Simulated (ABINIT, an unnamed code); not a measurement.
# Sr3AsN (Pm-3m): one start, several treatments of the self-energy, part 2 of 2

How much does the gap of Sr3AsN (Pm-3m) depend on the approximation to the self-energy?

ABINIT 10.8.3; PBEsol and many-body steps on it, plane waves. Known limits of the many-body steps: not at the basis limit; screening runs away on this mesh; no spin-orbit coupling; coarse k mesh.

So far. Step 4 (G0W0, Godby-Needs plasmon pole): The gap on the mesh goes from 0.40 eV to 0.53 eV, a correction of +0.12 eV. Step 5 (G0W0, Engel-Farid plasmon pole): Against G0W0 in ABINIT (2×2×2 mesh, 116 bands, screening to 114.3 eV, Godby-Needs plasmon pole), the gap moves by −0.028 eV.

### Step 6. G0W0, Hybertsen-Louie plasmon pole

Level of this step: G0W0 on PBEsol, plane waves, norm-conserving pseudopotentials (ABINIT).

run.abi

```
acell 3*1.0 Angstrom
rprim 
  5.095669390000 0.000000000000 0.000000000000
  0.000000000000 5.095669390000 0.000000000000
  0.000000000000 0.000000000000 5.095669390000
ntypat 3
znucl 38 33 7
natom 5
typat 1 1 1 2 3
xred 
  0.000000000000 0.500000000000 0.500000000000
  0.500000000000 0.000000000000 0.500000000000
  0.500000000000 0.500000000000 0.000000000000
  0.000000000000 0.000000000000 0.000000000000
  0.500000000000 0.500000000000 0.500000000000
pp_dirpath "pseudos"
pseudos "Sr.upf, As.upf, N.upf"
ecut 44
ngkpt 2 2 2
nshiftk 1
shiftk 0 0 0
kptopt 1
chksymbreak 0
istwfk *1
occopt 1
irdwfk 1
optdriver 4
nband 116
gwcalctyp 0
ecutsigx 44
symsigma 1
nkptgw 1
kptgw 
  0.0000000000 0.0000000000 0.0000000000
bdgw 
  27 32
ecuteps 4.2
irdscr 1
ppmodel 2
indata_prefix "in"
outdata_prefix "out"
tmpdata_prefix "tmp"
```

Started as:

```
OMP_NUM_THREADS=1 mpirun -n 4 abinit run.abi > log
```

Numbers of over 12 decimals in the logs are rounded to 6 here.

Output:

```text
.Version 10.8.3 of ABINIT. v10.8.2 released Aug 2026.

 Symmetries : space group Pm -3 m (#221); Bravais cP (primitive cubic)
[... echo of the input left out ...]
== DATASET  1 ==================================================================
-   mpi_nproc: 4, omp_nthreads: 1 (-1 if OMP is not activated)

--- !DatasetInfo
iteration_state: {dtset: 1, }
dimensions: {natom: 5, nkpt: 4, mband: 116, nsppol: 1, nspinor: 1, nspden: 1, mpw: 12533, }
cutoff_energies: {ecut:  44.0, pawecutdg:  -1.0, }
[...]
30   6.855  -9.771  -5.438  -4.128   0.850  -0.176  -9.597   0.174   7.029
       31   6.898  -8.375  -3.998  -4.127   0.853  -0.173  -8.162   0.213   7.111
       32   6.898  -8.375  -3.998  -4.127   0.853  -0.173  -8.162   0.213   7.111

== END DATASET(S) ==============================================================
================================================================================

 -outvars: echo values of variables after computation  --------
           etotal      0.0000000000E+00
            nband         116
             nkpt           4
          spgroup         221
 [... the other variables as echoed above ...]

 Calculation completed.
```

Numbers from this step:

```yaml
g0w0_gap_on_the_points_computed: 0.4860 eV
starting_gap_on_the_mesh: 0.4030 eV
k_of_the_valence_top: 0, 0, 0
k_of_the_conduction_bottom: 0, 0, 0
least_direct_g0w0_gap_on_the_computed_points: 0.4860 eV
```

Against G0W0 in ABINIT (2×2×2 mesh, 116 bands, screening to 114.3 eV, Godby-Needs plasmon pole), the gap moves by −0.042 eV.

### Step 7. One-shot Hartree-Fock

This step: one-shot Hartree-Fock on PBEsol, plane waves, norm-conserving pseudopotentials.

run.abi: that of step 6 with these lines changed.

```diff
@@ -27,4 +27,4 @@
 optdriver 4
-nband 116
-gwcalctyp 0
+nband 33
+gwcalctyp 5
 ecutsigx 44
@@ -36,5 +36,4 @@
   27 32
-ecuteps 4.2
-irdscr 1
-ppmodel 2
+ixc_sigma 40
+fftgw 31
 indata_prefix "in"
```

Output:

```text
.Version 10.8.3 of ABINIT. v10.8.2 released Aug 2026.

 Symmetries : space group Pm -3 m (#221); Bravais cP (primitive cubic)
[... echo of the input left out ...]
== DATASET  1 ==================================================================
-   mpi_nproc: 4, omp_nthreads: 1 (-1 if OMP is not activated)

--- !DatasetInfo
iteration_state: {dtset: 1, }
dimensions: {natom: 5, nkpt: 4, mband: 33, nsppol: 1, nspinor: 1, nspden: 1, mpw: 12533, }
cutoff_energies: {ecut:  44.0, pawecutdg:  -1.0, }
[...]
30   6.855  -9.771  -5.438   0.000   1.000   0.000  -5.438   4.333  11.188
       31   6.898  -8.375  -3.998   0.000   1.000   0.000  -3.998   4.377  11.275
       32   6.898  -8.375  -3.998   0.000   1.000   0.000  -3.998   4.377  11.275

== END DATASET(S) ==============================================================
================================================================================

 -outvars: echo values of variables after computation  --------
           etotal      0.0000000000E+00
            nband          33
             nkpt           4
          spgroup         221
 [... the other variables as echoed above ...]

 Calculation completed.
```

Numbers from this step:

- quasiparticle gap on the points computed: 7.695 eV
- starting gap on the mesh: 0.4030 eV
- k of the valence top: 0, 0, 0
- k of the conduction bottom: 0, 0, 0
- least direct quasiparticle gap on the computed points: 7.695 eV

Against G0W0 in ABINIT (2×2×2 mesh, 116 bands, screening to 114.3 eV, Godby-Needs plasmon pole), the gap moves by +7.167 eV.

### Step 8. Side by side

| run | mesh | bands | screening cutoff (eV) | DFT gap (eV) | gap on the mesh (eV) | direct (eV) | ε∞ used |
| --- | --- | --- | --- | --- | --- | --- | --- |
| G0W0, Godby-Needs plasmon pole | 2×2×2 | 116 | 114.3 | 0.403 | 0.528 | 0.528 | 173.40 |
| G0W0, Engel-Farid plasmon pole | 2×2×2 | 116 | 114.3 | 0.403 | 0.500 | 0.500 | 173.40 |
| G0W0, Hybertsen-Louie plasmon pole | 2×2×2 | 116 | 114.3 | 0.403 | 0.486 | 0.486 | 173.40 |
| one-shot Hartree-Fock | 2×2×2 | - | - | 0.403 | 7.695 | 7.695 | - |

### Step 9. Summary of results

| Quantity | Value |
| --- | --- |
| G0W0, Godby-Needs plasmon pole | 0.528 eV |
| G0W0, Engel-Farid plasmon pole | 0.500 eV |
| G0W0, Hybertsen-Louie plasmon pole | 0.486 eV |
| one-shot Hartree-Fock | 7.695 eV |
| known limits | not at the basis limit; screening runs away on this mesh; no spin-orbit coupling; coarse k mesh |

What this shows: G0W0, Engel-Farid plasmon pole: −0.028 eV against G0W0, Godby-Needs plasmon pole. G0W0, Hybertsen-Louie plasmon pole: −0.042 eV against G0W0, Godby-Needs plasmon pole. One-shot Hartree-Fock: +7.167 eV against G0W0, Godby-Needs plasmon pole. Bare exchange alone opens the gap to 7.70 eV; against G0W0, correlation takes back 7.17 eV. Bands and cutoff are finite, so the gap is not at the basis limit. The miss can reach some tenths of an eV and take either sign; the mesh is an error of its own. In the G0W0 runs levels were corrected at 1 k point alone, so a gap called «on the mesh» is the least over those, and an edge elsewhere would be missed. The 2×2×2 mesh is coarse for this cell, which bears on the long-range parts of exchange and screening. For the PBEsol start: On this mesh the RPA ε∞ passes 90, more than nearly any semiconductor shows; a coarse mesh does this where one point with a narrow direct gap carries much weight. The screening is then too strong, and the G0W0 gap should not be taken as the material's. The many-body steps are scalar-relativistic: spin-orbit coupling is not in them.

[Paths, hosts, dates, memory and timing lines, banners, echoed tables and standing remarks are left out of the program output.]

[Logs are printed without paths, hosts, clocks, repeated set-up lines and the standing remarks that a program may print on its own settings, such as how far it seeks lower states.]

[Runs of the session that timed out or met a known fault of the program may be left out.]

[Hosts, paths, dates, database ids (printed as entryN), source tags and the programs' standing remarks are cut or masked in the printed files.]

[G0W0 gaps are taken among the corrected bands and points alone; a level outside them can change the order at an edge.]

[Where the unnamed code stands beside ABINIT at settings called matched, ABINIT's density can come from a denser mesh and the files from another edition; pairs whose starting gaps differed by over 0.03 eV were left out, so agreement reads better than it is.]
